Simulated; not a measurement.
# The self-interstitial Zn_i (4-fold void) in ZnP2O6 (C2/c) at charge +2, part 2 of 2

Aim: the structure, spin and electronic states of Zn_i (4-fold void) in ZnP2O6 (C2/c) with charge +2. The model is a cell of 72 host atoms with 1 Zn put in.

Plane-wave PAW DFT, PBEsol and LDA; relaxation and single points of a defect supercell at fixed charge in a uniform background.

So far. Step 3 (Levels and charges at this geometry): Under PBEsol at the first k-point of a 2×2×2 shifted mesh, the highest filled state is spread over 32 of 73 atoms, and the lowest empty one, 4.76 eV above it, is spread over 18 of 73 atoms.

## Step 3: Levels and charges at this geometry (continued)

Valence density in the ac plane at fractional y = 0.282, through the centre, with atoms of P and O and Zn within 0.45 Å of it. It is the smooth field of the valence electrons, not physical close to the nuclei.

Ten steps, logarithmic in the rise over the least value, from '0' (0 e/Å³) to '9' (12 e/Å³), each cell a mean:
```
33211111111001133432111123333
43211111110000123454210012345
54211122210000013677521000134
33211235531000002578752000012
11100135653100000145642100000
00000013453200000001221000000
00001111121100000000000000000
00001233211111100000001221000
00000123321134431000002454310
00000012211236774200001356531
11000001111125776420001235542
22110001111012455431111233333
32211111111001234432111123333
43111111111000123554210012345
54211222210000013677521001235
33211245531000002578742000123
42111246753100000145542100134
97310123553100000001211000247
99631111121100000000000000136
45432232211111100000012221112
11111233321124431000013565310
00000112221135775210002466531
11000001111124677421001245542
22110001111012355431101233333
```
Columns run along a (10.2 Å), rows up along c (13.2 Å). Atoms in or near the plane, at fractional coordinates: P at (0.93, 0.47), P at (0.94, 0.96), O at (0.66, 0.35), O at (0.66, 0.85), O at (0.53, 0.05), O at (0.52, 0.55), Zn at (0.01, 0.26).

## Step 4: Levels and charges at this geometry, LDA

LDA on the same structure is run to see how far the result rests on the functional, though not on the errors that semilocal functionals share; the sampling changes too, to one point at (¼, ¼, ¼), so differences hold both changes. This run also reports how far each state near the gap is spread.

The sampling is now one point at (¼, ¼, ¼).

qp2.lda/input.yaml reads:

```yaml
crystal:
  checkpoint: "../qp2.relax.run"
  host: checkpoint
total_charge: 2
basis:
  ecutwfc: 420
  xc_grid: 2
hamiltonian:
  xc: lda
kpoints:
  mp_grid: { grid: [1, 1, 1], shift: [0.25, 0.25, 0.25] }
scf:
  occupations: { method: fermi_dirac, width: 0.01 }
  max_iter: 100
output:
  forces: true
  eigenvalues: true
  charged_corrections:
    epsilon: [2.92, 3.0, 2.95]
    static_epsilon: [[6.07, 0.0, -0.33], [0.0, 7.97, 0.0], [-0.33, 0.0, 7.91]]
    defect_position: [0.968488, 0.281512, 0.218488]
  eigenstates: { localisation: true }
  populations: true
  band_densities: [{ bands: [v1, v1] }, { bands: [c1, c1] }]
  write_density: true
  write_potential: true
  volumetric_format: npy
checkpoint:
  write: "../qp2.lda.run"
  compress: false
  write_wavefunctions: false
  write_every: 100000
```

Started as:

```console
> dft run input.yaml --threads 4 --pin off --max-ram 7536MiB --backend cpu --events-out ev --progress --plain --runs-dir out
```

The job ended after 24 s (4 threads of Intel Xeon Platinum 8259CL at 2.50GHz (Skylake/Cascade Lake), shared host; peak memory 1.7 GiB).

Under LDA at one point at (¼, ¼, ¼) the largest force component on this structure is 0.32 eV/Å, so it isn't at rest in these settings.

Under LDA at one point at (¼, ¼, ¼), the highest filled state is spread over 33 of 73 atoms, and the lowest empty one, 4.70 eV above it, is spread over 16 of 73 atoms.

Smooth density of the highest filled band in the ac plane at fractional y = 0.282, through the centre, with atoms of P and O and Zn within 0.45 Å of it.

Values in units of 1e-2 Å⁻³, 13 rows by 16 columns, each cell a mean:
```
0.3 0.1 0.0 0.0 0.0 0.0 0.0 0.0 0.0 0.0 0.1 0.0 0.0 0.0 0.1 0.1
0.8 0.4 0.1 0.8 1.6 0.3 0.0 0.0 0.0 0.7 1.7 1.4 0.1 0.0 0.0 0.1
0.0 0.1 0.0 0.4 4.4 2.1 0.1 0.0 0.0 0.1 0.6 0.5 0.1 0.0 0.0 0.0
0.0 0.0 0.0 0.0 0.0 0.1 0.0 0.0 0.0 0.0 0.0 0.0 0.0 0.0 0.0 0.0
0.0 0.0 0.1 0.3 0.1 0.0 0.4 0.6 0.3 0.1 0.0 0.0 0.1 0.1 0.1 0.0
0.0 0.0 0.0 0.1 0.1 0.0 0.6 5.4 3.3 1.9 0.2 0.0 0.0 0.1 0.0 0.0
0.0 0.0 0.0 0.0 0.1 0.0 0.0 0.3 0.3 0.5 0.3 0.0 0.1 0.1 0.0 0.0
0.0 0.0 0.0 0.0 0.0 0.0 0.0 0.0 0.0 0.1 0.2 0.1 0.0 0.0 0.0 0.0
0.0 0.0 0.0 0.1 0.6 0.2 0.0 0.0 0.0 0.1 0.9 0.5 0.0 0.0 0.0 0.0
0.0 0.0 0.0 0.0 0.1 0.2 0.0 0.0 0.0 0.0 0.0 0.0 0.0 0.0 0.0 0.0
0.0 0.0 0.0 0.0 0.0 0.0 0.0 0.0 0.0 0.0 0.0 0.0 0.0 0.0 0.0 0.0
0.0 0.0 0.0 0.0 0.0 0.0 0.0 0.2 0.3 0.1 0.0 0.0 0.1 0.5 0.1 0.0
0.0 0.0 0.0 0.0 0.0 0.0 0.0 0.1 0.1 0.1 0.0 0.0 0.0 0.0 0.0 0.0
```
Columns run along a (10.2 Å), rows up along c (13.2 Å). Atoms in or near the plane, at fractional coordinates: P at (0.93, 0.47), P at (0.94, 0.96), O at (0.66, 0.35), O at (0.66, 0.85), O at (0.53, 0.05), O at (0.52, 0.55), Zn at (0.01, 0.26).

From the caveats of place-levels on the PBEsol run of this state at a 2×2×2 shifted mesh, each cut to its opening words:

- charge +2: it parts from the run at its places by a charge that spreads by about 2.2 Å along one vector (1.2 Å or more is wide), by its potential at epsilon [2.92, 3, [...]
- charge +2: its displacements don't fall off away from the defect: farther atoms stand 0.041 Å off the host's places

## Step 5: Summary of results

| Item | Value |
| --- | --- |
| charge | +2 |
| total moment | none, the run has no spin polarisation |
| energy gained in the first finished relaxation of this state as set up | 4.77 eV, from the start as set up |
| largest displacement from the places given at the start (PBEsol) | 0.67 Å |
| neighbours of Zn73 (PBEsol) | O 1.95, O 1.95, O 2.00, O 2.00, O 2.93, O 2.93, Zn 2.97, Zn 2.97 Å |
| highest filled state at the first k-point (PBEsol, 2×2×2 shifted mesh) | spread over 32 of 73 atoms |
| lowest empty state at the first k-point (PBEsol, 2×2×2 shifted mesh) | 4.76 eV above it, spread over 18 of 73 atoms |
| highest filled state at the first k-point (LDA, one point at (¼, ¼, ¼)) | spread over 33 of 73 atoms |
| lowest empty state at the first k-point (LDA, one point at (¼, ¼, ¼)) | 4.70 eV above it, spread over 16 of 73 atoms |

**Reading.** At charge +2 the cell relaxes by 4.77 eV from its start (a figure that depends in part on that start) in its first finished relaxation; after the last one (PBEsol) atoms stand up to 0.67 Å from the places given at the start; at the first k-point (PBEsol, 2×2×2 shifted mesh) the highest filled state is spread over 32 of 73 atoms and the lowest empty one lies 4.76 eV above it. place-levels (PBEsol) holds charge +2 at 0 μB, and puts (+2/+1) at 3.70 eV (no change of the lowest state) above the valence top, with a gap of 4.82 eV. The energy fell by 4.769 eV from the randomly displaced start; against the sites as typed, Zn73 ends farthest off, by 0.67 Å, once the mean shift is taken out. Zn73 ends 0.67 Å from where it was put, so the defect's name tells the start alone. Against a neutral run at the same places, place-levels reads the difference in charge as wide (2.19 Å where it is widest against the cell, wide from 1.20 Å); the carrier so read can be that of either run. Limits (PBEsol results): PBEsol makes the gap too small and tends to spread out bound carriers.

[Logs are printed without paths, hosts, clocks, repeated set-up lines and the standing remarks that a program may print on its own settings, such as how far it seeks lower states.]

[Hosts, paths, dates, database ids (printed as entryN), source tags and the programs' standing remarks are cut or masked in the printed files.]

[A defect's name tells the site on which it was built; relaxed atoms can leave that site.]

[For some hosts the program warned that the k-mesh of the response run may be too coarse for force constants and the static dielectric constant; such warnings are not shown here.]
